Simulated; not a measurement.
**Debugging a many-body input for Si3NiP4 (I-42m)**

Aim: the G0W0 gap of Si3NiP4 (I-42m). The first input has a fault.

Calculated with an electronic-structure code; G0W0 on LDA, plane waves, PAW.

In doubt: one-shot GW on d or f shells is unsure, so the values of those runs are not to be relied on.

### Step 1. Set-up

Symmetry: I-42m, No. 121, tetragonal system. Conventional cell: a = 5.160 Å, b = 5.160 Å, c = 10.350 Å, α = 90.00°, β = 90.00°, γ = 90.00°. Nearest to Si lie 4 P at 2.24 Å. Nearest to Si lie 4 P at 2.28 Å. Nearest to Ni lie 4 P at 2.16 Å. Nearest to P lie 1 Ni at 2.16 Å and 3 Si at 2.24 to 2.28 Å. Farther neighbours are not listed.

The cell and positions come from the Crystallography Open Database and are kept as given unless a step says otherwise. The default PAW set here is soft_2. Its files were made with PBE.

### Step 2. First try

File input.yaml:

```yaml
crystal:
  lattice:
    - [-2.5799, 2.5799, 5.175]
    - [2.5799, -2.5799, 5.175]
    - [2.5799, 2.5799, -5.175]
  atoms:
    - { symbol: Si, position: [0.5, 0.5, 0.0] }
    - { symbol: Si, position: [0.25, 0.75, 0.5] }
    - { symbol: Si, position: [0.75, 0.25, 0.5] }
    - { symbol: Ni, position: [0.0, 0.0, 0.0] }
    - { symbol: P, position: [0.6386, 0.1242, 0.0] }
    - { symbol: P, position: [0.8758, 0.8758, 0.5144] }
    - { symbol: P, position: [0.1242, 0.6386, 0.0] }
    - { symbol: P, position: [0.3614, 0.3614, 0.4856] }
kpoints:
  mp_grid: { grid: [4, 4, 4] }
hamiltonian:
  xc: lda
scf:
  occupations: { method: fixed }
gw:
  n_empty_bands: 145
  ecut_chi: 60
  qp_bands: [v2, c2]
  qp_kpoints: band_edges
  screening: { model: contour_deformation }
  q_mesh: [5, 5, 5]
```

Launch:

```bash
dft run input.yaml --threads 3 --pin off --max-ram 92160MiB --backend cpu --events-out ev --progress --plain --runs-dir out
```

Numbers of over 12 decimals in the logs are rounded to 6 here.

Log:

```text
Error: 3 input errors — fix all and re-run
  1. invalid value for `gw.q_mesh`: axis 0: q-mesh dimension 5 must divide 4, the k-mesh dimension that kpoints.mp_grid.grid gives — every k−q must land on a point of the k-mesh
  2. invalid value for `gw.q_mesh`: axis 1: q-mesh dimension 5 must divide 4, the k-mesh dimension that kpoints.mp_grid.grid gives — every k−q must land on a point of the k-mesh
  3. invalid value for `gw.q_mesh`: axis 2: q-mesh dimension 5 must divide 4, the k-mesh dimension that kpoints.mp_grid.grid gives — every k−q must land on a point of the k-mesh
```

It took 0.06 s on 3 threads of AMD EPYC 7R13 (Zen 3), shared host; peak memory 0.038 GiB.

**Diagnosis.**

The input was rejected at the start.

The program's message: “Error: 3 input errors — fix all and re-run”

The fault: q mesh that doesn't divide the k mesh. Each q must join two points of the k mesh.

### Step 3. A better input

Now the one-shot GW correction: screening in the RPA, then the self-energy of the levels asked for.

Changes to input.yaml since step 2:

```diff
@@ -21,4 +21,4 @@
 gw:
-  n_empty_bands: 145
-  ecut_chi: 60
+  n_empty_bands: 179
+  ecut_chi: 69
   qp_bands: [v2, c2]
@@ -26,2 +26 @@
   screening: { model: contour_deformation }
-  q_mesh: [5, 5, 5]
```

Launch:

```bash
dft run input.yaml --threads 3 --pin off --max-ram 92160MiB --backend cuda --events-out ev --progress --plain --runs-dir out --devices 1 --max-vram 13GiB
```

Log:

```text
GPUs: using 1 of 1 available (devices: 1).
[...]
device memory: the entry about to start is reckoned to put 2.6 GiB on a device that reports 25.2 GiB free (of which the cap on the GPU budget leaves the run 13.0 GiB)
GPU FFT provider: cuFFT
GPU libraries: cuBLAS 13.8.2, cuFFT 12.4.0, cuSOLVER 12.3.4
Crystal: 8 atoms, lattice volume = 137.777 Å³
Basis set: ecut = 420 eV, 2705 PW (Γ)
Bands: 33, of which v1, the nominal top of the filled ones, is band 25 counted from 1 (24 counted from 0)
Symmetry: 8 space group operations
[...]
k-points: 13 of 64 (time reversal used)
[...]
GPU buffer pool allocated for 91125 grid points (all kernels)
GPU transforms: local potential and band sums: pruned to the plane-wave sphere, on 45×45×45
[...]
SCF iter   1: F=—  HF=-10505.559935 eV  |F-HF|=—  |Δ(HF+E_count)|=         —  Δρ=8.50e-3  dr2=5.73e-2  ethr=1.77e-3  ⟨swp⟩=6.0  Hψ=1945  notcnv=0  defer=67
[...]
0    24      8.6150   -23.4964     2.5856   -21.2316  0.7228     8.9342     8.9359  root
     0    25      8.6150   -23.4964     2.5856   -21.2316  0.7228     8.9342     8.9359  root
     0    26      9.1160   -18.4789    -1.4615   -20.5044  0.7301     9.6841     9.6800  root
     0    27      9.3011   -12.5424    -3.0954   -16.2206  0.7504     9.8904     9.8839  root
     1    24      7.5608   -26.1219     3.6793   -22.8229  0.6793     7.9356     7.9410  root
     1    25      8.5054   -23.5047     2.6849   -21.1320  0.7193     8.8157     8.8175  root
     1    26      9.3967   -10.0368    -3.5271   -14.0759  0.7555     9.9147     9.9086  root
     1    27     10.6293    -9.5474    -4.1606   -14.2917  0.7418    11.2208    11.2130  root
[...]
12    24      7.5892   -20.9874     2.7517   -18.4649  0.7048     7.8168     7.8184  root
    12    25      7.6803   -30.6169     4.5077   -26.5896  0.6660     8.1523     8.1607  root
    12    26      8.9090    -9.1674    -3.5250   -13.1641  0.7597     9.3862     9.3807  root
    12    27      9.0048   -15.5602    -2.2307   -18.3442  0.7380     9.5624     9.5580  root
[key lines of the parts left out:]
SCF converged after 8 iterations
Free energy (F): -10505.548452 eV
Fermi energy:    8.615041 eV
```

It took 19 s on 1 × NVIDIA H100 80GB HBM3 (shared by 6 runs) with 3 threads; peak memory 1.3 GiB.

In the SCF lines HF is the Harris–Foulkes energy and dr2 the Hartree energy of the density residual, in eV; the loop may stop once dr2 is under the threshold and the program's other checks hold. Hψ counts applications of the Hamiltonian.

This step gave:

```
bands summed                                 : 204
RPA ε∞ on this mesh (eigenvalues)            : 18.94, 18.94, 20.60
plane waves in the screening matrix          : 187
q-points in the mesh                         : 64
G0W0 gap on the mesh                         : 0.4448 eV
k of the valence top                         : 0, 0, 0
k of the conduction bottom                   : -0.5, -0.5, -0.5
starting gap on the mesh                     : 0.2940 eV
Z at the valence top                         : 0.7228
Z at the conduction bottom                   : 0.7597
least direct G0W0 gap on the computed points : 0.7441 eV
```

The gap on the mesh goes from 0.29 eV to 0.44 eV, a correction of +0.15 eV. Between the two edge states, bare exchange in place of the xc potential would open the gap by 6.26 eV, and correlation takes back 6.11 eV.

### Step 4. Outcome

```
first try  : refused after 0.06 s
better run : G0W0 gap on the mesh 0.44 eV (4×4×4 mesh, 179 empty bands, screening to 69 eV)
```

The second run differs in: empty bands, screening cutoff (eV) and q mesh. Bands and cutoff are finite, so the gap is not at the basis limit. The miss can reach some tenths of an eV and take either sign; the mesh is an error of its own. The 4×4×4 mesh is coarse for this cell (its supercell is 25 Å along the shortest edge). The RPA ε∞ on it, from the LDA start, is 18.94 and 20.60; such meshes misread the long-range screening, most where the gap is narrow. The runs have no spin polarisation. For a closed low-spin shell that is the natural state; where a d or f shell is open it is a constraint, and the gap is then not the crystal's own. With d states at the gap, one-shot GW leans hard on its start.

[Paths, hosts, dates, memory and timing lines, banners, echoed tables and standing remarks are left out of the program output.]

[Logs are printed without paths, hosts, clocks, repeated set-up lines and the standing remarks that a program may print on its own settings, such as how far it seeks lower states.]

[Runs of the session that timed out or met a known fault of the program may be left out.]

[Cells called generated may have been cut or substituted from an entry of the Crystallography Open Database or the Materials Project.]

[Hosts, paths, dates, database ids (printed as entryN), source tags and the programs' standing remarks are cut or masked in the printed files.]
